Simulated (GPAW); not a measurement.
Records of electronic-structure calculations.

```
Optical response of AlN
1.0
     0.00000    2.18399    2.18399
     2.18399    0.00000    2.18399
     2.18399    2.18399    0.00000
Al N
1 1
Direct
  0.00000 0.00000 0.00000
  0.25000 0.25000 0.25000
# method: DFT, PBE, plane-wave PAW (GPAW data sets), scalar-relativistic, RPA, optical limit (and 2 further levels or steps)
# program: GPAW 26.7.0
# settings of one run: response mesh 14×14×14, line width 0.1 eV, local field cutoff 60 eV, cutoff 500 eV, RPA kernel
# cost: 3 runs, 18 s in all on 1 thread of Arm Neoverse V2, shared host (the runs of this entry)
# notes: Excitons and phonon-assisted transitions are missing; PBE gaps are as a rule too small, which pulls the onset down and ε∞ up. Distinct maxima of Im ε, read by a parabola through the highest points, lie at 6.65 eV (5.8), 7.29 eV (8.1), 7.72 eV (7.1) and 8.03 eV (8.0).
# electronic dielectric constant ε∞, mean over x, y and z (by symmetry where fewer were run) (RPA): 4.42
# main peak of Im epsilon, first axis: 7.29 eV
```

[Machine, clock and banner lines and Python warnings are left out of the logs.]

[Logs are printed without paths, hosts, clocks, repeated set-up lines and the standing remarks that a program may print on its own settings, such as how far it seeks lower states.]

[Hosts, paths, dates, database ids (printed as entryN), source tags and the programs' standing remarks are cut or masked in the printed files.]
